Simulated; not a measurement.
Entries from a set of simulations; values are calculated unless marked as measured.

```
CdCu2SnS4: unfolded bands
1.0
    -2.80915    2.80915    5.49337
     2.80915   -2.80915    5.49337
     2.80915    2.80915   -5.49337
Sn Cd Cu S
1 1 2 4
Direct
  0.50000 0.50000 0.00000
  0.00000 0.00000 0.00000
  0.25000 0.75000 0.50000
  0.75000 0.25000 0.50000
  0.11818 0.11818 0.51679
  0.60139 0.60139 0.48321
  0.88182 0.39861 0.00000
  0.39861 0.88182 0.00000
# method: DFT, r2SCAN, plane-wave PAW, default files, scalar-relativistic
# program: unnamed code
# settings: cutoff 500 eV, 8×8×8 k-mesh, Fermi-Dirac occupations, smearing width 0.05 eV, photon energies (21.2, 150, 900, 1486.7, 9251.7) eV, gaussian fwhm 0.45 eV, lorentzian fwhm at zero 0.1 eV, lorentzian slope 0.03 eV per eV, sample temperature 20 K, light linear, analyser angle 54.7 deg from the beam (unpolarised) or the polarisation (linear), emission gaussian fwhm 0.8 eV, DOS k mesh 12×12×12, DOS method tetrahedron, spectral half width 0.2 eV, supercell matrix ([2, 0, -1], [0, 2, -1], [-1, -1, 2]), paw
# cost: 1 run, 87 s in all on 4 threads of Intel Xeon 6975P-C (Granite Rapids), shared host (the runs of this entry)
# notes: Spin–orbit coupling is left out, which matters for the heavy atoms here. Semilocal Kohn–Sham gaps are too small.
# least gap of the main run, on its meshes and path: 0.20 eV
# valence top among the solved points: 0.00 eV, weight 0.73 at (0.00, 0.00, 0.00) of the small cell's zone
# conduction bottom among the solved points: 0.20 eV, weight 0.76 at (0.00, 0.00, 0.00) of the small cell's zone
# weight of the stored levels near the edges (6 eV each way at most) held by levels of under half a state: 68 %, in 19.7 levels a point
# strongest listed peak within 13 eV of the zero, at 1486.7 eV: 8.9 eV binding, mostly Cd 4d
# strongest listed peak within 13 eV of the zero, at 21.2 eV: 1.6 eV binding, mostly Cu 3d
# Cd 4d centre of the filled part: -8.78 eV (10.0 states an atom)
```

[Logs are printed without paths, hosts, clocks, repeated set-up lines and the standing remarks that a program may print on its own settings, such as how far it seeks lower states.]

[Hosts, paths, dates, database ids (printed as entryN), source tags and the programs' standing remarks are cut or masked in the printed files.]

[Maps of the electrostatic potential energy from the program leave out the sawtooth potential of an applied field or a dipole correction, so their vacuum need not be flat; work functions include it.]
